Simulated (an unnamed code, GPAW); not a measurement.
**Dielectric function and optical constants of KS3Br (model structure)**

Aim: the dielectric function of KS3Br (model structure), and the optical constants that follow from it. The structure is a model built here, which may or may not match a known phase. It was built so: All Cl replaced by Br and O replaced by S in the R3m structure of KClO3. The cell is first relaxed with the unnamed code.

Program: GPAW 26.7.0. Level of theory: DFT, LDA, plane-wave PAW (GPAW data sets), scalar-relativistic, RPA, optical limit. Results are calculated unless marked as measured.

## (1) Starting point

The structure is trigonal, space group R3m (No. 160). Conventional cell: a = 7.231 Å, b = 7.231 Å, c = 11.304 Å, α = 90.00°, β = 90.00°, γ = 120.00°. Nearest to Br lie 3 S at 1.87 Å. Nearest to K lie 9 S at 3.62 to 3.79 Å. S has 1 Br at 1.87 Å and 3 K at 3.62 to 3.79 Å nearest. All Cl replaced by Br and O replaced by S in the R3m structure of KClO3. Farther neighbours and most contacts between anions are not listed.

## (2) Relaxation

Spectra hang on bond lengths, so the cell is first brought to its minimum.

This step: DFT, LDA, plane-wave PAW, default files, scalar-relativistic, relaxation (unnamed code).

Contents of input.yaml:

```yaml
crystal:
  lattice:
    - [3.61540581, 2.08735552, 3.76798643]
    - [-3.61540581, 2.08735552, 3.76798643]
    - [0.0, -4.17471103, 3.76798643]
  atoms:
    - { symbol: Br, position: [0.489136, 0.489136, 0.489136] }
    - { symbol: K, position: [0.981463, 0.981463, 0.981463] }
    - { symbol: S, position: [0.412752, 0.412752, 0.828861] }
    - { symbol: S, position: [0.412752, 0.828861, 0.412752] }
    - { symbol: S, position: [0.828861, 0.412752, 0.412752] }
kpoints:
  mp_grid: { grid: [4, 4, 4] }
scf:
  occupations: { method: fermi_dirac, width: 0.05 }
hamiltonian:
  xc: lda
output:
  forces: true
  stress: true
  write_density: true
  write_potential: true
  elf: true
  volumetric_format: npy
relax:
  f_tol: 0.02
  max_steps: 50
  cell: {}
```

The run is started by

```bash
> dft run input.yaml --threads 1 --pin off --max-ram 4096MiB --backend cpu --events-out ev --progress --plain --runs-dir out
```

Numbers of over 12 decimals in the logs are rounded to 6 here.

The log of the run:

```text
Engine: dft, aarch64-unknown-linux-gnu
Pseudopotentials: kind: paw
Pseudopotential: Br, paw, valence charge 7, recommended cutoff 420 eV (normal), Br.paw
Pseudopotential: K, paw, valence charge 9, recommended cutoff 420 eV (normal), K.paw
Pseudopotential: S, paw, valence charge 6, recommended cutoff 420 eV (normal), S.paw
Functional definition: SPW92
  exchange = slater_x
  correlation = pw_c
Crystal: 5 atoms, lattice volume = 170.614 Å³
Basis set: ecut = 420 eV, 3349 PW (Γ)
Bands: 22, of which v1, the nominal top of the filled ones, is band 17 counted from 1 (16 counted from 0)
Symmetry: 6 space group operations
Space group: R3m (ITA 160), of the structure as read, at distance tolerance 5.5e-5 Å
k-points: 13 of 64 (time reversal used)
Non-local potential: Br, projectors of the file, l = 0: 2, l = 1: 2, l = 2: 2
Non-local potential: K, projectors of the file, l = 0: 3, l = 1: 2, l = 2: 2
Non-local potential: S, projectors of the file, l = 0: 2, l = 1: 2, l = 2: 2
PAW form: soft (Blöchl's): semilocal exchange-correlation on the pseudo side does not see the compensation charge
PAW frozen core: Br, regenerated for the run's functional, and the local potential with it (the file was generated under x = pbe(κ = 0.804, μ = 0.219515), c = pbe(β = 0.066725))
PAW frozen core: K, regenerated for the run's functional, and the local potential with it (the file was generated under x = pbe(κ = 0.804, μ = 0.219515), c = pbe(β = 0.066725))
PAW frozen core: S, regenerated for the run's functional, and the local potential with it (the file was generated under x = pbe(κ = 0.804, μ = 0.219515), c = pbe(β = 0.066725))
PAW one-centre angular grid: Br, 110 points (default); XC on 64 Gauss nodes
PAW one-centre angular grid: K, 110 points (default); XC on 64 Gauss nodes
PAW one-centre angular grid: S, 110 points (default); XC on 64 Gauss nodes
Initial density: superposition of atomic densities (neutral atoms: chi_scale 0, normalization atom), corrected by the library's trained network
Initial wavefunctions: pseudopotential atomic-orbital guess
Functional: x = slater, c = lda
SCF iter   1: F=—  HF=-6793.647399 eV  |F-HF|=—  |Δ(HF+E_count)|=         —  Δρ=5.20e-3  dr2=3.86e-2  ethr=1.77e-3  ⟨swp⟩=9.2  Hψ=1938  notcnv=0
preconditioner: auto → Resta (q_TF=auto, 2.085 Å⁻¹)  ε∞=3.0  [insulator: Δε(μ)=1.881 eV  Ē_g=11.043 eV  σ=0.050 eV  W_gap=1.00  n_scr=26 (ndim 8)  ℏωp=15.6 eV  f_vac=0.102  D(μ)=0.00/eV (n_scr^D=0)  ε∞_Penn≈3.0]
SCF iter   2: F=—  HF=-6793.637977 eV  |F-HF|=—  |Δ(HF+E_count)|=   9.42e-3  Δρ=2.71e-3  dr2=1.01e-2  ethr=1.13e-4  ⟨swp⟩=2.4  Hψ=598  notcnv=0  defer=1
SCF iter   3: F=—  HF=-6793.635801 eV  |F-HF|=—  |Δ(HF+E_count)|=   2.18e-3  Δρ=6.06e-4  dr2=1.53e-3  ethr=2.97e-5  ⟨swp⟩=2.7  Hψ=503  notcnv=0  defer=1
SCF iter   4: F=—  HF=-6793.635529 eV  |F-HF|=—  |Δ(HF+E_count)|=   2.72e-4  Δρ=1.95e-4  dr2=1.45e-4  ethr=4.50e-6  ⟨swp⟩=2.0  Hψ=357  notcnv=0  defer=1
SCF iter   5: F=—  HF=-6793.635559 eV  |F-HF|=—  |Δ(HF+E_count)|=   3.02e-5  Δρ=7.40e-5  dr2=1.63e-5  ethr=4.26e-7  ⟨swp⟩=2.0  Hψ=393  notcnv=0  defer=1
SCF iter   6: F=—  HF=-6793.635568 eV  |F-HF|=—  |Δ(HF+E_count)|=   8.96e-6  Δρ=2.34e-5  dr2=1.92e-6  ethr=4.79e-8  ⟨swp⟩=2.5  Hψ=436  notcnv=0  defer=1
SCF iter   7: F=-6793.635568 eV  HF=-6793.635568 eV  |F-HF|=2.67e-8  |Δ(HF+E_count)|=   1.57e-7  Δρ=5.45e-6  dr2=8.22e-8  ethr=2.94e-10  ⟨swp⟩=9.2  Hψ=2361  notcnv=0
SCF 1 converged in 7 iterations: F = -6793.635568 eV  dr2 = 8.22e-8
  greatest PAW one-centre occupation: 0.985 electrons in one spin orbital (limit 2), on the K atom at site 1 (counted from 0), in its partial waves of l = 0
relax step   1: F+E_penalty+E_count = -6793.63556810 eV  Δ(F+E_penalty+E_count) = +0.000e0 eV  max|allowed force component| = 9.109e0 eV/Å  Δτ_max = 0.0000 Å  P = +13.646 GPa  Ω = 170.614 Å³  (7 SCF iters, dr2 threshold 1.00e-7 eV, accepted)
Crystal: 5 atoms, lattice volume = 171.600 Å³
Basis set: ecut = 420 eV, 3373 PW (Γ)
Initial density: handed on by an earlier stage of this run
Initial wavefunctions: those handed on with the density
iter 1 solved again at ethr=1.99e-3 eV; its pass at ethr=3.10e-3 eV (dr2=6.76e-1 eV) is discarded
SCF iter   1: F=—  HF=-6796.973909 eV  |F-HF|=—  |Δ(HF+E_count)|=         —  Δρ=1.84e-2  dr2=6.69e-1  ethr=1.99e-3  ⟨swp⟩=1.0  Hψ=2086  notcnv=0
preconditioner: auto → Resta (q_TF=auto, 2.083 Å⁻¹)  ε∞=3.4  [insulator: Δε(μ)=0.580 eV  Ē_g=10.028 eV  σ=0.050 eV  W_gap=0.99  n_scr=26 (ndim 8)  ℏωp=15.5 eV  f_vac=0.086  D(μ)=0.00/eV (n_scr^D=0)  ε∞_Penn≈3.4]
SCF iter   2: F=—  HF=-6796.770290 eV  |F-HF|=—  |Δ(HF+E_count)|=   2.04e-1  Δρ=7.06e-3  dr2=6.40e-2  ethr=1.97e-3  ⟨swp⟩=2.0  Hψ=418  notcnv=0
SCF iter   3: F=—  HF=-6796.749165 eV  |F-HF|=—  |Δ(HF+E_count)|=   2.11e-2  Δρ=1.85e-3  dr2=5.00e-3  ethr=1.88e-4  ⟨swp⟩=3.2  Hψ=606  notcnv=0  defer=1
SCF iter   4: F=—  HF=-6796.747835 eV  |F-HF|=—  |Δ(HF+E_count)|=   1.33e-3  Δρ=4.12e-4  dr2=5.11e-4  ethr=1.47e-5  ⟨swp⟩=2.5  Hψ=465  notcnv=0  defer=1
SCF iter   5: F=—  HF=-6796.747735 eV  |F-HF|=—  |Δ(HF+E_count)|=   9.97e-5  Δρ=1.19e-4  dr2=5.29e-5  ethr=1.50e-6  ⟨swp⟩=2.5  Hψ=465  notcnv=0  defer=1
SCF iter   6: F=—  HF=-6796.747726 eV  |F-HF|=—  |Δ(HF+E_count)|=   9.52e-6  Δρ=2.97e-5  dr2=2.44e-6  ethr=1.55e-7  ⟨swp⟩=2.3  Hψ=421  notcnv=0  defer=1
SCF iter   7: F=-6796.747726 eV  HF=-6796.747726 eV  |F-HF|=1.36e-8  |Δ(HF+E_count)|=   1.05e-9  Δρ=6.75e-6  dr2=1.09e-7  ethr=1.47e-9  ⟨swp⟩=10.0  Hψ=2209  notcnv=0
SCF 2 converged in 7 iterations: F = -6796.747726 eV  dr2 = 1.09e-7
relax step   2: F+E_penalty+E_count = -6796.74772569 eV  Δ(F+E_penalty+E_count) = -3.112e0 eV  max|allowed force component| = 1.479e0 eV/Å  Δτ_max = 0.1945 Å  P = +0.231 GPa  Ω = 171.600 Å³  energy of the carried Pulay correction = -7.059e-5 eV  (7 SCF iters, dr2 threshold 5.00e-7 eV, accepted)
Crystal: 5 atoms, lattice volume = 157.054 Å³
Basis set: ecut = 420 eV, 3025 PW (Γ)
iter 1 solved again at ethr=1.30e-3 eV; its pass at ethr=3.10e-3 eV (dr2=4.41e-1 eV) is discarded
SCF iter   1: F=—  HF=-6797.313932 eV  |F-HF|=—  |Δ(HF+E_count)|=         —  Δρ=1.51e-2  dr2=4.42e-1  ethr=1.30e-3  ⟨swp⟩=1.3  Hψ=1878  notcnv=0
preconditioner: auto → Kerker (q_TF=auto, 2.114 Å⁻¹)  [metal: Δε(μ)=0.080 eV  Ē_g=10.024 eV  σ=0.050 eV  W_gap=0.38  n_scr=20 (ndim 8)  ℏωp=16.2 eV  f_vac=0.068  D(μ)=0.32/eV (n_scr^D=0)]
SCF iter   2: F=—  HF=-6797.209114 eV  |F-HF|=—  |Δ(HF+E_count)|=   1.05e-1  Δρ=7.31e-3  dr2=1.25e-1  ethr=1.30e-3  ⟨swp⟩=1.9  Hψ=322  notcnv=0
[...]
relax step  10: F+E_penalty+E_count = -6799.50905149 eV  Δ(F+E_penalty+E_count) = -4.497e-1 eV  max|allowed force component| = 4.326e-1 eV/Å  Δτ_max = 0.1936 Å  P = +1.204 GPa  Ω = 139.131 Å³  energy of the carried Pulay correction = +2.489e-3 eV  (6 SCF iters, dr2 threshold 5.00e-7 eV, accepted)
relax step  11: F+E_penalty+E_count = -6799.65073463 eV  Δ(F+E_penalty+E_count) = -1.417e-1 eV  max|allowed force component| = 4.479e-1 eV/Å  Δτ_max = 0.1202 Å  P = -0.205 GPa  Ω = 153.514 Å³  energy of the carried Pulay correction = +1.292e-3 eV  (7 SCF iters, dr2 threshold 5.00e-7 eV, accepted)
relax step  12: F+E_penalty+E_count = -6799.74943253 eV  Δ(F+E_penalty+E_count) = -9.870e-2 eV  max|allowed force component| = 4.202e-1 eV/Å  Δτ_max = 0.1956 Å  P = -0.071 GPa  Ω = 151.281 Å³  energy of the carried Pulay correction = +1.471e-3 eV  (6 SCF iters, dr2 threshold 5.00e-7 eV, accepted)
relax step  13: F+E_penalty+E_count = -6799.86751886 eV  Δ(F+E_penalty+E_count) = -1.181e-1 eV  max|allowed force component| = 3.474e-1 eV/Å  Δτ_max = 0.1990 Å  P = -1.171 GPa  Ω = 147.750 Å³  energy of the carried Pulay correction = +1.759e-3 eV  (6 SCF iters, dr2 threshold 5.00e-7 eV, accepted)
relax step  14: F+E_penalty+E_count = -6799.97998494 eV  Δ(F+E_penalty+E_count) = -1.125e-1 eV  max|allowed force component| = 1.376e-1 eV/Å  Δτ_max = 0.1971 Å  P = -0.296 GPa  Ω = 142.586 Å³  energy of the carried Pulay correction = +2.191e-3 eV  (6 SCF iters, dr2 threshold 5.00e-7 eV, accepted)
relax step  15: F+E_penalty+E_count = -6799.99179215 eV  Δ(F+E_penalty+E_count) = -1.181e-2 eV  max|allowed force component| = 1.123e-1 eV/Å  Δτ_max = 0.0203 Å  P = -0.276 GPa  Ω = 141.616 Å³  energy of the carried Pulay correction = +2.274e-3 eV  (5 SCF iters, dr2 threshold 5.00e-7 eV, accepted)
relax step  16: F+E_penalty+E_count = -6799.98912895 eV  Δ(F+E_penalty+E_count) = +2.663e-3 eV  max|allowed force component| = 2.852e-1 eV/Å  Δτ_max = 0.1117 Å  P = +0.932 GPa  Ω = 134.494 Å³  energy of the carried Pulay correction = +2.899e-3 eV  (6 SCF iters, dr2 threshold 5.00e-7 eV, rejected (line search))
relax step  17: F+E_penalty+E_count = -6800.00966593 eV  Δ(F+E_penalty+E_count) = -1.787e-2 eV  max|allowed force component| = 1.804e-2 eV/Å  Δτ_max = 0.0613 Å  P = +0.022 GPa  Ω = 138.172 Å³  energy of the carried Pulay correction = +2.573e-3 eV  (9 SCF iters, accepted)
relax step  18: F+E_penalty+E_count = -6800.00972830 eV  Δ(F+E_penalty+E_count) = -6.237e-5 eV  max|allowed force component| = 1.562e-2 eV/Å  Δτ_max = 0.0019 Å  P = -0.024 GPa  Ω = 138.465 Å³  energy of the carried Pulay correction = +2.547e-3 eV  (5 SCF iters, dr2 threshold 6.47e-9 eV, accepted)
relax step  19: F+E_penalty+E_count = -6800.00978591 eV  Δ(F+E_penalty+E_count) = -5.760e-5 eV  max|allowed force component| = 1.984e-2 eV/Å  Δτ_max = 0.0214 Å  P = +0.021 GPa  Ω = 137.946 Å³  energy of the carried Pulay correction = +2.593e-3 eV  (8 SCF iters, accepted)
Initial wavefunctions: pseudopotential atomic-orbital guess (no wavefunctions were taken with the density)
iter 1 solved again at ethr=4.81e-7 eV; its pass at ethr=3.10e-3 eV (dr2=1.64e-4 eV) is discarded
SCF iter   1: F=—  HF=-6800.007864 eV  |F-HF|=—  |Δ(HF+E_count)|=         —  Δρ=1.45e-4  dr2=2.86e-6  ethr=4.81e-7  ⟨swp⟩=3.0  Hψ=2390  notcnv=0
SCF iter   2: F=—  HF=-6800.007866 eV  |F-HF|=—  |Δ(HF+E_count)|=   2.01e-6  Δρ=7.52e-5  dr2=7.73e-7  ethr=8.42e-9  ⟨swp⟩=2.5  Hψ=420  notcnv=0
SCF iter   3: F=—  HF=-6800.007867 eV  |F-HF|=—  |Δ(HF+E_count)|=   1.05e-6  Δρ=1.79e-6  dr2=6.11e-9  ethr=2.27e-9  ⟨swp⟩=1.4  Hψ=353  notcnv=0
SCF iter   4: F=—  HF=-6800.007867 eV  |F-HF|=—  |Δ(HF+E_count)|=   1.94e-9  Δρ=6.06e-7  dr2=2.00e-10  ethr=1.80e-11  ⟨swp⟩=2.2  Hψ=483  notcnv=0
SCF iter   5: F=-6800.007867 eV  HF=-6800.007867 eV  |F-HF|=9.09e-12  |Δ(HF+E_count)|=  5.37e-11  Δρ=1.17e-7  dr2=1.42e-11  ethr=1.00e-12  ⟨swp⟩=8.8  Hψ=1847  notcnv=0
SCF 20 converged in 5 iterations: F = -6800.007867 eV  dr2 = 1.42e-11
relax step  20: F+E_penalty+E_count = -6800.00786708 eV  Δ(F+E_penalty+E_count) = +1.919e-3 eV  max|allowed force component| = 1.982e-2 eV/Å  Δτ_max = 0.0000 Å  P = +0.017 GPa  Ω = 137.946 Å³  stress off target by 2.53e-2 GPa  SCF on the basis re-selected at this cell (its energy is not comparable with the rows above)  (5 SCF iters)
basis re-selected at this cell: Δ(F+E_penalty+E_count) = +1.919e-3 eV, ΔP = -0.004 GPa vs the last step (what re-selecting the basis moved, of the pressure what is left beyond the Pulay correction that the steps carried, after the strain that the cell walked since its last selection, with what the two solves' SCF thresholds leave and, on support functions, any second-order correction that the steps lacked; it is no measure of the basis error at this ecutwfc). The dense FFT grid was sized anew with the basis: this SCF ran on 36×36×36 points, the steps before it on 40×40×40, so part of this shift can come from that change (see relax.cell in the input reference). [rest of the remark cut]
SCF converged after 5 iterations
Free energy (F): -6800.007867 eV
Harris-Foulkes:  -6800.007867 eV  (|F-HF|=9.09e-12)
Internal energy: -6800.007865 eV  (E = F + TS)
E sigma→0 (E₀):  -6800.007866 eV
Entropy (-TS):   -0.000002 eV (-0.000 meV/atom)
Fermi energy:    3.953204 eV
--- Per-component energies (eV) ---
  E_band       = -175.582007
  E_kinetic    = 705.869225
  E_local      = -1304.148411  (includes V_loc(G=0)·N_el)
  E_nonlocal   = 177.987351
  E_hartree    = 416.451844
  E_xc         = -680.957524
  E_vxc        = -528.965938  (∫ρ·V_xc dr)
  E_paw        = -4609.604058  (= ΣΔE_a)
  E_vpaw       = -59.227911  (= ΣTr[D̂ρ^β])
  E_aug_tail   = 0.000001  (compensation charges beyond the density's cutoff)
  E_ewald      = -1506.529897
  E_core_change = 0.923604  (= ΣΔE_core)
  E_smearing   = -0.000002  (= −TS)
  E_closure    = 0.000000  (closes the sum)
  Σ components = -6800.007867   (vs F -6800.007867, Δ=0.00e0)
--- Forces (eV/Å), atoms counted from 1 ---
  atom   1  Br    -0.00000000     0.00000000     0.01981915
  atom   2  K     -0.00000000    -0.00000000    -0.01025566
  atom   3  S      0.00000000    -0.00099007    -0.00318704
  atom   4  S     -0.00085742     0.00049503    -0.00318704
  atom   5  S      0.00085742     0.00049503    -0.00318704
  max |Σ_I F_I| component: 2.37e-6 eV/Å
--- Stress (GPa, compression-positive) ---
        0.012750       0.000000      -0.000000
        0.000000       0.012750       0.000000
        0.000000       0.000000       0.025295
  P = ⅓ Tr σ = 0.0169 GPa (0.169 kbar)
--- Band table (eV; the first three rows and the last of 13) ---
  k-point 0: bands = [... 13 lower, 1.9805, 1.9805, 2.3919, 2.3919, 4.5927, 6.2262, 6.2262, 7.2517, ... 1 higher]
  k-point 1: bands = [... 13 lower, 1.7658, 2.0238, 2.3471, 2.8233, 4.5921, 5.7717, 6.3610, 7.9916, ... 1 higher]
  k-point 2: bands = [... 13 lower, 1.6322, 2.1394, 2.2379, 3.2115, 4.5458, 5.5449, 6.5912, 8.4134, ... 1 higher]
  k-point 12: bands = [... 13 lower, 2.0967, 2.0967, 3.3214, 3.3214, 5.1275, 5.7174, 5.7174, 8.3606, ... 1 higher]
--- Relaxed structure (19 steps of the walk, 18 accepted, 1 SCFs on fresh bases) ---
  F+E_penalty+E_count = -6800.00786708 eV   max|allowed force component| = 1.982e-2 eV/Å   (the final SCF, on the basis selected at the relaxed cell)
  cell:  # Å, volume = 137.9458 Å³
    - [3.567630, 2.059772, 3.128659]
    - [-3.567630, 2.059772, 3.128659]
    - [4.083162552603265e-18, -4.119544, 3.128659]
  atoms:
    - { symbol: Br, position: [0.580399, 0.580399, 0.580399] }
    - { symbol: K, position: [0.906973, 0.906973, 0.906973] }
    - { symbol: S, position: [0.311726, 0.311726, 1.014139] }
    - { symbol: S, position: [0.311726, 1.014139, 0.311726] }
    - { symbol: S, position: [1.014139, 0.311726, 0.311726] }
```

The job ended after 76 s (1 thread of Arm Neoverse V2, shared host; peak memory 0.34 GiB).

The steps of the relaxation:

| step | energy less that of the first step (eV) | largest force component (eV/Å) | pressure (GPa) | volume (Å³) |
| --- | --- | --- | --- | --- |
| 1 | 0.0000 | 9.1092 | 13.65 | 170.61 |
| 2 | -3.1122 | 1.4788 | 0.23 | 171.60 |
| 3 | -3.5337 | 1.1481 | -0.51 | 157.05 |
| 4 | -3.9618 | 0.8145 | 0.21 | 136.48 |
| 5 | -4.1526 | 0.6789 | 3.56 | 119.55 |
| 6 | -4.2617 | 0.5238 | 1.45 | 121.92 |
| 7 | -4.3528 | 0.5939 | 0.74 | 123.20 |
| 8 | -4.9370 | 1.3894 | 1.62 | 125.01 |
| 9 | -5.4237 | 1.1900 | 5.92 | 127.31 |
| 10 | -5.8735 | 0.4326 | 1.20 | 139.13 |
| 11 | -6.0152 | 0.4479 | -0.21 | 153.51 |
| 12 | -6.1139 | 0.4202 | -0.07 | 151.28 |
| 13 | -6.2320 | 0.3474 | -1.17 | 147.75 |
| 14 | -6.3444 | 0.1376 | -0.30 | 142.59 |
| 15 | -6.3562 | 0.1123 | -0.28 | 141.62 |
| 16 | -6.3536 | 0.2853 | 0.93 | 134.49 |
| 17 | -6.3741 | 0.0180 | 0.02 | 138.17 |
| 18 | -6.3742 | 0.0156 | -0.02 | 138.47 |
| 19 | -6.3742 | 0.0198 | 0.02 | 137.95 |
| 20* | -6.3723 | 0.0198 | 0.02 | 137.95 |

Relaxation steps marked * repeat the geometry before them on a plane-wave basis chosen anew for their cell, so energy and pressure can jump there. Relaxation step 16 was tried and not accepted.

Forces are held to the 6 operations that the run works with; a distortion that breaks them can't arise in this run.

| cell as run | before | after | change |
| --- | --- | --- | --- |
| a (Å) | 5.624 | 5.173 | -8.0 % |
| b (Å) | 5.624 | 5.173 | -8.0 % |
| c (Å) | 5.624 | 5.173 | -8.0 % |
| α (°) | 80.02 | 87.21 | +9.0 % |
| β (°) | 80.02 | 87.21 | +9.0 % |
| γ (°) | 80.02 | 87.21 | +9.0 % |
| volume (Å³/atom) | 34.12 | 27.59 | -19.1 % |

The atoms that moved most (Å, as changes of fractional coordinates times the final cell):

| atom | dx | dy | dz | length |
| --- | --- | --- | --- | --- |
| S4 | -1.021 | 0.590 | -0.052 | 1.181 |
| S3 | 0.000 | -1.179 | -0.052 | 1.181 |
| S5 | 1.021 | 0.590 | -0.052 | 1.181 |
| Br1 | 0.000 | 0.000 | 0.857 | 0.857 |
| K2 | 0.000 | 0.000 | -0.699 | 0.699 |

Final coordinates:

```xyz
5
Lattice="3.5676 2.0598 3.1287 -3.5676 2.0598 3.1287 0.0000 -4.1195 3.1287" Properties=species:S:1:pos:R:3 pbc="T T T"
Br    0.0000    0.0000    5.4476
K     0.0000    0.0000    8.5128
S     0.0000   -2.8936    5.1235
S    -2.5059    1.4468    5.1235
S     2.5059    1.4468    5.1235
```

The relaxation ends with a largest force component of 0.020 eV/Å and a pressure of 0.02 GPa.

(Part 1 of 3 ends here.)

[Machine, clock and banner lines and Python warnings are left out of the logs.]

[Logs are printed without paths, hosts, clocks, repeated set-up lines and the standing remarks that a program may print on its own settings, such as how far it seeks lower states.]

[Hosts, paths, dates, database ids (printed as entryN), source tags and the programs' standing remarks are cut or masked in the printed files.]
